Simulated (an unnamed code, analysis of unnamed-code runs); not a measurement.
**Can an added hole hop between O atoms in Sc2Si2O7 (C2/m)?**

Question: does an added hole stay on the O atom where it is started in Sc2Si2O7 (C2/m), and if so, how high is the barrier for a hop to another O site nearby? Model: a cell of 88 host atoms.

Program: the unnamed code. Level of theory: plane-wave PAW DFT, PBEsol+U; relaxation of all atoms of a supercell at fixed charge in a uniform background; PAW set soft_1. Results are calculated unless marked as measured.

Most raw output is cut from this account.

## 1. Starting point

The cell holds 88 atoms: 16 Sc, 16 Si and 56 O. Its edges and angles: a = 10.680 Å, b = 10.680 Å, c = 9.392 Å, α = 97.6°, β = 97.6°, γ = 105.3°. It derives from Sc2Si2O7 (space group C2/m). Nearest the centre at fractional (0.500, 0.750, 0.500): O27 at 1.28 Å, O84 at 1.28 Å, Sc35 at 1.70 Å, Sc78 at 1.70 Å, O43 at 2.77 Å, O77 at 2.77 Å, Si26 at 2.88 Å, Si80 at 2.88 Å.

Hubbard terms: O p 8.0 eV. They were chosen, not fitted, to curb self-interaction in the shells named, the trial site's among them. The two sites are O84 and O27. The cell's shortest repeat is 9.4 Å.

## 2. The cell without the carrier

The neutral cell is relaxed first, from small random displacements, so that bond lengths and moments with the carrier can be set beside those of a relaxed cell without it.

File neutral.relax/input.yaml:

```yaml
crystal:
  lattice:
    - [6.48005567, -8.49007683, -0.00121046]
    - [6.48005567, 8.49007683, -0.00121046]
    - [-2.05678279, 0.0, 9.16368316]
  atoms:
    - { symbol: Sc, position: [0.154772, 0.345228, 0.0] }
    - { symbol: Sc, position: [0.345228, 0.154772, 0.0] }
    - { symbol: Si, position: [0.113075, 0.113075, 0.203641] }
    - { symbol: Si, position: [0.386925, 0.386925, 0.296359] }
    - { symbol: O, position: [0.46119, 0.302359, 0.394063] }
    - { symbol: O, position: [0.197641, 0.03881, 0.105937] }
    - { symbol: O, position: [0.03881, 0.197641, 0.105937] }
    - { symbol: O, position: [0.302359, 0.46119, 0.394063] }
[... 76 atom lines left out ...]
    - { symbol: O, position: [0.802359, 0.96119, 0.894063] }
    - { symbol: O, position: [0.5, 0.5, 0.75] }
    - { symbol: O, position: [0.801532, 0.801532, 0.63928] }
    - { symbol: O, position: [0.698468, 0.698468, 0.86072] }
basis:
  ecutwfc: 420
  xc_grid: 2
hamiltonian:
  xc: pbesol
  hubbard:
    sites: [{ species: O, l: p, u_eff: 8.0 }]
    projectors: ortho-atomic
  pseudopotentials: { kind: paw, paw: { folder: soft_1 }, xc_functional: pbe }
kpoints:
  mp_grid: { grid: [1, 1, 1] }
scf:
  occupations: { method: fermi_dirac, width: 0.01 }
  max_iter: 120
  lower_state_search: "off"
output:
  forces: true
relax:
  f_tol: 0.02
  max_steps: 70
  random_displacement: { amplitude: 0.04, seed: 6538 }
checkpoint:
  write: "../neutral.relax.run"
  compress: false
  write_wavefunctions: true
  write_every: 100000
```

Started as:

```
> dft run input.yaml --threads 8 --pin off --max-ram 17899MiB --backend cpu --events-out ev --progress --plain --runs-dir out
```

Elapsed: 32 s, on 8 threads of Arm Neoverse V2, shared host; peak memory 1.5 GiB; 3.8 min of CPU time.

The largest displacement from an ideal site is 0.035 Å.

## 3. The hole on the first site

The nearest neighbour or neighbours of the site start displaced and the site's starting moment is changed by the carrier's spin, since a carrier doesn't trap itself in the undistorted lattice.

File A.relax/input.yaml:

```yaml
crystal:
  lattice:
    - [6.48005567, -8.49007683, -0.00121046]
    - [6.48005567, 8.49007683, -0.00121046]
    - [-2.05678279, 0.0, 9.16368316]
  atoms:
    - { symbol: Sc, position: [0.155049, 0.344756, 0.000119] }
    - { symbol: Sc, position: [0.344999, 0.154871, 0.000188] }
    - { symbol: Si, position: [0.11199, 0.111797, 0.204451] }
    - { symbol: Si, position: [0.387987, 0.387855, 0.295838] }
    - { symbol: O, position: [0.460211, 0.304893, 0.393247] }
    - { symbol: O, position: [0.194988, 0.039622, 0.107051] }
    - { symbol: O, position: [0.039783, 0.194747, 0.107011] }
    - { symbol: O, position: [0.305012, 0.460045, 0.393254] }
[... 76 atom lines left out ...]
    - { symbol: O, position: [0.805063, 0.960014, 0.893248] }
    - { symbol: O, position: [0.499999, 0.499744, 0.750019] }
    - { symbol: O, position: [0.803863, 0.803659, 0.641674] }
    - { symbol: O, position: [0.696162, 0.695951, 0.858571] }
total_charge: 1
basis:
  ecutwfc: 420
  xc_grid: 2
hamiltonian:
  xc: pbesol
  hubbard:
    sites: [{ species: O, l: p, u_eff: 8.0 }]
    projectors: ortho-atomic
  pseudopotentials: { kind: paw, paw: { folder: soft_1 }, xc_functional: pbe }
kpoints:
  mp_grid: { grid: [1, 1, 1] }
magnetization:
  spin_polarized: true
  initial_magnetization: 1
  spin_locking: { lock_magnetization: hard }
scf:
  occupations: { method: fermi_dirac, width: 0.01 }
  max_iter: 120
  lower_state_search: "off"
output:
  forces: true
relax:
  f_tol: 0.015
  max_steps: 70
  escape_saddle: false
checkpoint:
  write: "../A.relax.run"
  compress: false
  write_wavefunctions: true
  write_every: 100000
```

Wall time 2.5 min (8 threads); peak memory 2.4 GiB.

Step by step:

| step | energy less that of the first step (eV) | largest force component (eV/Å) |
| --- | --- | --- |
| 1 | 0.0000 | 2.6450 |
| 2 | -0.6509 | 1.2459 |
| 3 | -0.7726 | 1.0269 |
| 4 | -0.8214 | 0.2694 |
| 5 | -0.7314 | 1.3991 |
| 6 | -0.8460 | 0.1004 |
| 7 | -0.8477 | 0.0534 |
| 8 | -0.8485 | 0.0302 |
| 9 | -0.8487 | 0.0218 |
| 10 | -0.8487 | 0.0115 |

Relaxation step 5 was tried and not accepted.

The atoms that moved most (Å):

| atom | dx | dy | dz | length |
| --- | --- | --- | --- | --- |
| Sc78 | 0.146 | 0.030 | -0.075 | 0.167 |
| Sc35 | -0.103 | 0.093 | -0.078 | 0.159 |
| O86 | -0.038 | -0.091 | 0.095 | 0.137 |
| O84 | -0.092 | -0.060 | 0.081 | 0.137 |
| O53 | 0.004 | -0.095 | 0.057 | 0.110 |
| O38 | 0.004 | -0.059 | -0.076 | 0.096 |
| Si15 | -0.063 | -0.028 | 0.031 | 0.076 |
| O27 | -0.032 | -0.035 | 0.045 | 0.065 |

The moves above count from the input, in which the site's nearest neighbours were already displaced; the distances below compare with the cell without the carrier.

Distances from O84 without and with the hole:

| atom | without (Å) | with (Å) |
| --- | --- | --- |
| Si80 | 1.61 | 1.73 |
| Sc35 | 2.09 | 2.27 |
| Sc78 | 2.19 | 2.49 |
| O83 | 2.63 | 2.57 |

The largest changes of the moments are 0.72 μB on O84, 0.02 μB on O83 and 0.01 μB on O38. The largest part sits on the chosen site.

## 4. The hole on the second site

The same start is made on the second site, to get the end of the hop.

File B.relax/input.yaml:

```yaml
crystal:
  lattice:
    - [6.48005567, -8.49007683, -0.00121046]
    - [6.48005567, 8.49007683, -0.00121046]
    - [-2.05678279, 0.0, 9.16368316]
  atoms:
    - { symbol: Sc, position: [0.155049, 0.344756, 0.000119] }
    - { symbol: Sc, position: [0.344999, 0.154871, 0.000188] }
[... 24 atom lines left out ...]
    - { symbol: O, position: [0.460228, 0.804902, 0.393268], spin: 1.0 }
[... 7 atom lines left out ...]
    - { symbol: Sc, position: [0.344974, 0.654874, 0.500164] }
[... 7 atom lines left out ...]
    - { symbol: O, position: [0.303812, 0.803649, 0.641692] }
[... 33 atom lines left out ...]
    - { symbol: O, position: [0.696152, 0.69598, 0.358595] }
    - { symbol: Sc, position: [0.655044, 0.844783, 0.50013] }
[... 5 atom lines left out ...]
    - { symbol: O, position: [0.539802, 0.694765, 0.607005] }
[... 3 atom lines left out ...]
    - { symbol: O, position: [0.696162, 0.695951, 0.858571] }
total_charge: 1
basis:
  ecutwfc: 420
  xc_grid: 2
hamiltonian:
  xc: pbesol
  hubbard:
    sites: [{ species: O, l: p, u_eff: 8.0 }]
    projectors: ortho-atomic
  pseudopotentials: { kind: paw, paw: { folder: soft_1 }, xc_functional: pbe }
kpoints:
  mp_grid: { grid: [1, 1, 1] }
magnetization:
  spin_polarized: true
  initial_magnetization: 1
  spin_locking: { lock_magnetization: hard }
scf:
  occupations: { method: fermi_dirac, width: 0.01 }
  max_iter: 120
  lower_state_search: "off"
output:
  forces: true
relax:
  f_tol: 0.015
  max_steps: 70
  escape_saddle: false
checkpoint:
  write: "../B.relax.run"
  compress: false
  write_wavefunctions: true
  write_every: 100000
```

Wall time 2.5 min (8 threads); peak memory 2.4 GiB.

Distances from O27 without and with the hole:

| atom | without (Å) | with (Å) |
| --- | --- | --- |
| Si26 | 1.61 | 1.73 |
| Sc78 | 2.09 | 2.27 |
| Sc35 | 2.19 | 2.49 |
| O30 | 2.63 | 2.57 |

The largest changes of the moments are 0.72 μB on O27, 0.02 μB on O30 and 0.01 μB on O73. The largest part sits on the chosen site.

## 5. Points on the line between the two structures

All atoms move on the straight line between the two relaxed structures, 3.85 amu^1/2 Å long in mass-weighted terms. Each point starts from the state of the point before, once from either end, so that both localised states can be followed; the midpoint is also started with the carrier shared.

File A.x0500/input.yaml:

```yaml
crystal:
  lattice:
    - [6.48005567, -8.49007683, -0.00121046]
    - [6.48005567, 8.49007683, -0.00121046]
    - [-2.05678279, 0.0, 9.16368316]
  atoms:
    - { symbol: Sc, position: [0.15463, 0.344074, 0.00042] }
    - { symbol: Sc, position: [0.345668, 0.154225, -0.000203] }
[... 24 atom lines left out ...]
    - { symbol: O, position: [0.461624, 0.807476, 0.391456] }
[... 7 atom lines left out ...]
    - { symbol: Sc, position: [0.333623, 0.646921, 0.500203] }
[... 7 atom lines left out ...]
    - { symbol: O, position: [0.305179, 0.80214, 0.639726] }
[... 33 atom lines left out ...]
    - { symbol: O, position: [0.695085, 0.697188, 0.360889] }
    - { symbol: Sc, position: [0.66664, 0.852406, 0.500412] }
[... 5 atom lines left out ...]
    - { symbol: O, position: [0.53864, 0.691852, 0.609159], spin: 1.0 }
[... 3 atom lines left out ...]
    - { symbol: O, position: [0.69608, 0.695702, 0.860623] }
total_charge: 1
basis:
  ecutwfc: 420
  xc_grid: 2
hamiltonian:
  xc: pbesol
  hubbard:
    sites: [{ species: O, l: p, u_eff: 8.0 }]
    projectors: ortho-atomic
  pseudopotentials: { kind: paw, paw: { folder: soft_1 }, xc_functional: pbe }
kpoints:
  mp_grid: { grid: [1, 1, 1] }
magnetization:
  spin_polarized: true
  initial_magnetization: 1
  spin_locking: { lock_magnetization: hard }
scf:
  occupations: { method: fermi_dirac, width: 0.01 }
  max_iter: 120
  lower_state_search: "off"
output:
  forces: true
  eigenvalues: true
  eigenstates: { localisation: true }
  write_density: true
  write_potential: true
  volumetric_format: npy
checkpoint:
  read: "../A.x0375.run"
  write: "../A.x0500.run"
  compress: false
  write_wavefunctions: true
  write_every: 100000
```

Elapsed: 26 s, on 8 threads; peak memory 2.3 GiB.

States next to the filling edge at the first k-point, on the run's own zero (eigenstates.tsv). The participation number counts the atoms that a state is spread over, of 88; bands count from 0.

| spin | band | energy (eV) | occupation | participation | largest share on | share |
| --- | --- | --- | --- | --- | --- | --- |
| down | 281 | 3.604 | 1.00 | 21.5 | O10 | 0.14 |
| down | 282 | 3.631 | 1.00 | 21.5 | O65 | 0.10 |
| down | 283 | 3.646 | 1.00 | 19.6 | O11 | 0.13 |
| down | 284 | 3.768 | 1.00 | 17.6 | O32 | 0.14 |
| down | 285 | 3.823 | 1.00 | 7.5 | O27 | 0.30 |
| down | 286 | 4.034 | 1.00 | 2.8 | O27 | 0.57 |
| down | 287 | 6.527 | 0.00 | 1.7 | O84 | 0.76 |
| down | 288 | 9.586 | 0.00 | 13.2 | Sc35 | 0.18 |
| down | 289 | 9.826 | 0.00 | 7.8 | Sc35 | 0.31 |
| down | 290 | 9.868 | 0.00 | 10.8 | Sc79 | 0.21 |
| down | 291 | 9.932 | 0.00 | 13.1 | Sc56 | 0.16 |
| up | 282 | 3.601 | 1.00 | 23.1 | O10 | 0.13 |
| up | 283 | 3.630 | 1.00 | 22.1 | O65 | 0.10 |
| up | 284 | 3.643 | 1.00 | 19.4 | O11 | 0.13 |
| up | 285 | 3.766 | 1.00 | 17.0 | O32 | 0.14 |
| up | 286 | 3.819 | 1.00 | 7.9 | O27 | 0.29 |
| up | 287 | 4.016 | 1.00 | 2.9 | O27 | 0.57 |
| up | 288 | 9.553 | 0.00 | 6.5 | Sc35 | 0.36 |
| up | 289 | 9.740 | 0.00 | 8.0 | Sc35 | 0.29 |
| up | 290 | 9.863 | 0.00 | 11.8 | Sc79 | 0.16 |
| up | 291 | 9.910 | 0.00 | 8.2 | Sc78 | 0.26 |
| up | 292 | 9.946 | 0.00 | 8.4 | Sc35 | 0.30 |

Under PBEsol+U (8 eV) at the zone centre alone, the highest filled state is spin down, spread over 3 of 88 atoms, and the lowest empty one, 2.49 eV above it, is spin down, spread over 2 of 88 atoms.

The largest moments in the atoms' spheres: O84 0.70, O83 0.02, O38 0.01, O88 0.01, O77 0.00, O27 0.00 μB.

Spin density in the bc plane at fractional x = 0.500, through the centre, with atoms of O within 0.45 Å of it.

Values in e/Å³, 13 rows by 16 columns, each cell a mean:
```
0.00 0.00 0.00 0.00 0.00 0.00 0.00 0.00 0.00 0.00 0.00 0.00 0.00 0.00 0.00 0.00
0.00 0.00 0.00 0.00 0.00 0.00 0.00 0.00 0.00 0.00 0.00 0.00 0.01 0.00 0.00 0.00
0.00 0.00 0.00 0.00 0.00 0.00 0.00 0.00 0.00 0.00 0.00 0.00 0.00 0.00 0.00 0.00
0.00 0.00 0.00 0.00 0.00 0.00 0.00 0.00 0.00 0.00 0.02 0.05 0.02 0.00 0.00 0.00
0.00 0.00 0.00 0.00 0.00 0.00 0.00 0.00 0.00 0.00 0.07 0.39 0.06 0.00 0.00 0.00
0.00 0.00 0.00 0.00 0.00 0.00 0.00 0.00 0.00 0.03 0.16 0.05 0.01 0.00 0.00 0.00
0.00 0.00 0.00 0.00 0.00 0.00 0.00 0.00 0.00 0.01 0.05 0.01 0.00 0.00 0.00 0.00
0.00 0.00 0.00 0.00 0.00 0.00 0.00 0.00 0.00 0.00 0.00 0.00 0.00 0.00 0.00 0.00
0.00 0.00 0.00 0.00 0.00 0.00 0.00 0.00 0.00 0.00 0.00 0.00 0.00 0.00 0.00 0.00
0.00 0.00 0.00 0.00 0.00 0.00 0.00 0.00 0.00 0.00 0.00 0.00 0.00 0.00 0.00 0.00
0.00 0.00 0.00 0.00 0.00 0.00 0.00 0.00 0.00 0.00 0.00 0.00 0.00 0.00 0.00 0.00
0.00 0.00 0.00 0.00 0.00 0.00 0.00 0.00 0.00 0.00 0.00 0.00 0.00 0.00 0.00 0.00
0.00 0.00 0.00 0.00 0.00 0.00 0.00 0.00 0.00 0.00 0.00 0.00 0.00 0.00 0.00 0.00
```
Columns run along b (10.7 Å), rows up along c (9.4 Å). Atoms in or near the plane, at fractional coordinates: O at (0.30, 0.39), O at (0.30, 0.89), O at (0.81, 0.39), O at (0.80, 0.89), O at (0.20, 0.11), O at (0.00, 0.25), O at (0.19, 0.61), O at (0.00, 0.75), O at (0.70, 0.11), O at (0.50, 0.25), O at (0.69, 0.61), O at (0.50, 0.75).

Valence density in the bc plane at fractional x = 0.500, through the centre, with atoms of O within 0.45 Å of it. It is the smooth field of the valence electrons, not physical close to the nuclei.

Values in e/Å³, 13 rows by 16 columns, each cell a mean:
```
0.0 0.0 0.1 0.1 0.9 1.7 0.4 0.0 0.0 0.0 0.1 0.1 0.9 1.6 0.3 0.0
0.2 0.1 0.0 0.2 1.5 2.3 0.4 0.2 0.2 0.1 0.0 0.2 1.8 2.5 0.4 0.2
3.0 0.5 0.1 0.1 0.2 0.3 0.3 2.2 3.5 0.5 0.1 0.1 0.3 0.3 0.3 2.0
4.2 0.5 0.2 0.2 0.1 0.0 0.3 3.1 4.0 0.5 0.2 0.1 0.1 0.1 0.3 3.4
0.4 0.3 1.2 1.7 0.3 0.0 0.1 0.3 0.4 0.3 1.5 1.6 0.2 0.0 0.1 0.4
0.0 0.2 1.7 1.9 0.3 0.1 0.0 0.0 0.0 0.2 1.8 1.8 0.2 0.1 0.0 0.0
0.0 0.1 0.2 0.2 0.3 0.6 0.2 0.0 0.0 0.0 0.2 0.2 0.3 0.6 0.2 0.0
0.1 0.0 0.0 0.2 1.6 2.8 0.5 0.1 0.1 0.0 0.0 0.2 1.5 3.0 0.6 0.1
1.0 0.2 0.0 0.1 0.7 1.0 0.3 0.7 1.2 0.3 0.0 0.1 0.8 1.1 0.3 0.6
5.4 0.7 0.1 0.1 0.1 0.1 0.3 3.4 5.6 0.8 0.1 0.1 0.1 0.1 0.3 3.4
1.8 0.4 0.5 0.6 0.2 0.0 0.2 1.2 1.5 0.4 0.5 0.8 0.2 0.0 0.2 1.4
0.1 0.3 2.0 2.5 0.4 0.0 0.0 0.1 0.1 0.3 2.0 2.7 0.4 0.0 0.0 0.1
0.0 0.1 0.8 0.8 0.2 0.1 0.1 0.0 0.0 0.1 0.7 0.7 0.2 0.1 0.1 0.0
```
Columns run along b (10.7 Å), rows up along c (9.4 Å). Atoms in or near the plane, at fractional coordinates: O at (0.30, 0.39), O at (0.30, 0.89), O at (0.81, 0.39), O at (0.80, 0.89), O at (0.20, 0.11), O at (0.00, 0.25), O at (0.19, 0.61), O at (0.00, 0.75), O at (0.70, 0.11), O at (0.50, 0.25), O at (0.69, 0.61), O at (0.50, 0.75).

Electrostatic potential energy in the bc plane at fractional x = 0.500, through the centre, with atoms of O within 0.45 Å of it. With pseudopotentials it is smooth inside the atoms' cores, unlike the true potential.

Ten even steps from '0' (-27 eV) to '9' (13 eV), each cell a mean:
```
999999998779999999999998789999
999999995117999999999995127999
999999994017889999999983017889
899999998578888899999997468888
148999999998862138999999988873
017999999998840017889999998840
027889999999950027888899999840
578888899999986677786789999985
988862389999999888750168999999
999840179999999988720169999999
999963589999999998853589999999
999998999999999999888899999999
999999998779999999999999779999
999999995127999999999996127999
999999994017889999999994017999
899999998578888889999998568888
248999999998873138999999999873
017999999998840006999999999840
027899999999950027889999999950
578888899999996678888899999985
988862379999999988861279999999
999840179999999999840169999999
999973589999999999974589999999
999999999999999999999999999999
```
Columns run along b (10.7 Å; values clipped at the 3rd and 97th percentile), rows up along c (9.4 Å). Atoms in or near the plane, at fractional coordinates: O at (0.30, 0.39), O at (0.30, 0.89), O at (0.81, 0.39), O at (0.80, 0.89), O at (0.20, 0.11), O at (0.00, 0.25), O at (0.19, 0.61), O at (0.00, 0.75), O at (0.70, 0.11), O at (0.50, 0.25), O at (0.69, 0.61), O at (0.50, 0.75).

Free energies from the first end:

| started from | fraction | energy (eV) | moment change on O84 (μB) | on O27 (μB) |
| --- | --- | --- | --- | --- |
| first site | 0 | 0.000 | 0.72 | 0.00 |
| first site | 0.125 | 0.037 | 0.72 | 0.00 |
| first site | 0.25 | 0.149 | 0.71 | 0.00 |
| first site | 0.375 | 0.336 | 0.70 | 0.00 |
| first site | 0.5 | 0.595 | 0.69 | 0.00 |
| first site | 0.625 | 0.927 | 0.69 | 0.01 |
| second site | 0.875 | 0.037 | 0.00 | 0.72 |
| second site | 0.75 | 0.149 | 0.00 | 0.71 |
| second site | 0.625 | 0.336 | 0.00 | 0.70 |
| second site | 0.5 | 0.595 | 0.00 | 0.69 |
| second site | 0.375 | 0.927 | 0.01 | 0.69 |
| shared | 0.5 | 1.119 | 0.38 | 0.38 |
| second site | 1 | 0.000 | 0.00 | 0.72 |

## 6. Summary of results

```
barrier forward                               : 0.60 eV
barrier backward                              : 0.60 eV
distance of the two sites without the carrier : 2.61 Å
carrier at the midpoint                       : on one site
```

What this shows: On this line the hole must cross 0.60 eV to hop 2.61 Å; both ends have the same energy within 0.005 eV. At the midpoint the lowest state found keeps the carrier on one site, so the two localised curves cross in a cusp. This suggests weak coupling and a hop slower than the barrier alone implies, though U itself penalises the shared state. With an assumed attempt frequency of 1e13 per second the rate at 300 K would be 1e+03 per second for this barrier, if every crossing succeeded. A straight line need not be the lowest path, so the true barrier at this U can be lower, or higher if the ends can still break their symmetry. No run compares the localised hole with one spread in the band, so its binding is unknown and the barrier may exceed it. The program's search for lower electronic states was switched off in all runs, so that each state is followed; none is shown to be the lowest at its structure. No image-charge correction is applied; it nearly cancels along the line while the charge stays localised. Limits: sampling at the zone centre alone can move energies of charged and open-shell states by tenths of an eV or more in cells of this size; gap and trapping depend on the U chosen (O p 8.0 eV).

[Logs are printed without paths, hosts, clocks, repeated set-up lines and the standing remarks that a program may print on its own settings, such as how far it seeks lower states.]

[Hosts, paths, dates, database ids (printed as entryN), source tags and the programs' standing remarks are cut or masked in the printed files.]
